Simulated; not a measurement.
# Monolayer T-CdI2 in a field along the normal: induced dipole (PBEsol)

A gate puts a field across monolayer T-CdI2. How large is the induced dipole, and what happens to the gap?

All values are computed: unnamed code, PBEsol, plane waves, no spin–orbit coupling; sawtooth field with a dipole correction, atoms held at their zero-field places, cell area 15.6 Å². The field is the one in the vacuum. Energy changes count from the zero-field run.

```
field (V/Å)  dipole (e·Å)  energy change (meV)  gap on the path (eV)
       0.05         0.023                 -0.6                  2.49
        0.1         0.046                 -2.3                  2.49
        0.2             ?                    ?                     ?
        0.3         0.139                -20.8                  2.49
        0.4         0.185                -37.0                  2.48
```

**Fit.** A least-squares line through the shown values, as rounded, is dipole = 0.000 + 0.463 × field (V/Å); it misses them by 0.000 e·Å at most. The fit misses the rows by 0.000 e·Å on average, and their plain mean by 0.064 e·Å, so the fit does better. The slope is the electronic polarisability of the cell, α = 0.463 e·Å²/V. It also sets the energy, −αF²/2 for a sheet without a dipole of its own: -37.0 meV at 0.4 V/Å. From the weakest to the strongest field the gap on the path changes by -0.01 eV.

**The withheld row.** The prediction is 0.000 + 0.463 × (0.2) = 0.093 e·Å. The run gave dipole 0.093 e·Å, energy change -9.3 meV, gap on the path 2.49 eV. The miss in dipole is +0.000 e·Å, within the scatter of the fitted rows. The mean of the shown rows would have missed by -0.005 e·Å.

Ions don't move, so the lattice part of the screening is missing; semilocal functionals overestimate polarisabilities somewhat.

Measured cost of this study's runs, whether or not they are used above (CdI2, 3 atoms, k-mesh 6×6×1, cutoff 420 eV), all on 4 threads of Arm Neoverse V1, shared host:

| run | level | runs | wall time |
| --- | --- | --- | --- |
| relaxation of atoms | PBEsol+D3(BJ) | 1 | 3.9 s |
| SCF, states at listed k-points and DOS | PBEsol | 1 | 6.6 s |
| SCF and bands | PBEsol | 5 | 12 to 13 s each |

[Logs are printed without paths, hosts, clocks, repeated set-up lines and the standing remarks that a program may print on its own settings, such as how far it seeks lower states.]
